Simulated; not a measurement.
Two G0W0 runs on SnPHO3 (Cc).

Symmetry: Cc, No. 9, monoclinic system. The conventional cell has a = 7.076 Å, b = 12.347 Å, c = 4.682 Å, α = 90.00°, β = 120.93°, γ = 90.00°. Nearest to Sn lie 3 O at 2.17 to 2.24 Å. H has 1 P at 1.41 Å nearest. P has 1 H at 1.41 Å and 3 O at 1.54 to 1.55 Å nearest. Nearest to O lie 1 P at 1.54 Å and 1 Sn at 2.24 Å. O has 1 P at 1.54 Å and 1 Sn at 2.17 Å nearest. Nearest to O lie 1 P at 1.55 Å and 1 Sn at 2.19 Å. Farther neighbours and most contacts between anions are not listed.

```
Sn H P O
1.0
     3.53785   -6.17340    0.00000
     3.53785    6.17340    0.00000
    -2.40645    0.00000    4.01611
Sn H P O
2 2 2 6
Direct
  0.03463 0.75762 0.94131
  0.75762 0.03463 0.44131
  0.41254 0.30196 0.89693
  0.30196 0.41254 0.39693
  0.63862 0.36570 0.10893
  0.36570 0.63862 0.60893
  0.76269 0.60704 0.41906
  0.60704 0.76269 0.91906
  0.56563 0.14316 0.17399
  0.14316 0.56563 0.67399
  0.79227 0.39886 0.91665
  0.39886 0.79227 0.41665
```

Geometry: measured cell, ions relaxed with PBE. The runs that relaxed it are not among those shown.

The first (start LDA, 2×2×4 mesh, 398 empty bands, screening to 100 eV, PAW set soft_1 files; 1 × NVIDIA H100 80GB HBM3 (shared by 6 runs) with 2 threads of AMD EPYC 7R13 (Zen 3), shared host) gave, on its mesh: starting gap 3.48 eV, G0W0 gap 5.13 eV, RPA ε∞ (mean) 3.51, 17 s.

Question: The second changes start from LDA to PBE and frequency model from contour deformation to plasmon pole. What does it give?

It gave: starting gap 3.60 eV, G0W0 gap 5.20 eV, RPA ε∞ (mean) 3.39, 35 s. The G0W0 gap moves by +0.07 eV, +0.11 eV from the start and −0.04 eV from the correction. Σc changes by +0.04 eV at the valence top and +0.11 eV at the conduction bottom, and Σx − Vxc between them by −0.12 eV.

Limits: not at the basis limit; no spin-orbit coupling; coarse k mesh.

[Paths, hosts, dates, memory and timing lines, banners, echoed tables and standing remarks are left out of the program output.]

[Logs are printed without paths, hosts, clocks, repeated set-up lines and the standing remarks that a program may print on its own settings, such as how far it seeks lower states.]

[Runs of the session that timed out or met a known fault of the program may be left out.]

[Cells called generated may have been cut or substituted from an entry of the Crystallography Open Database or the Materials Project.]

[Hosts, paths, dates, database ids (printed as entryN), source tags and the programs' standing remarks are cut or masked in the printed files.]
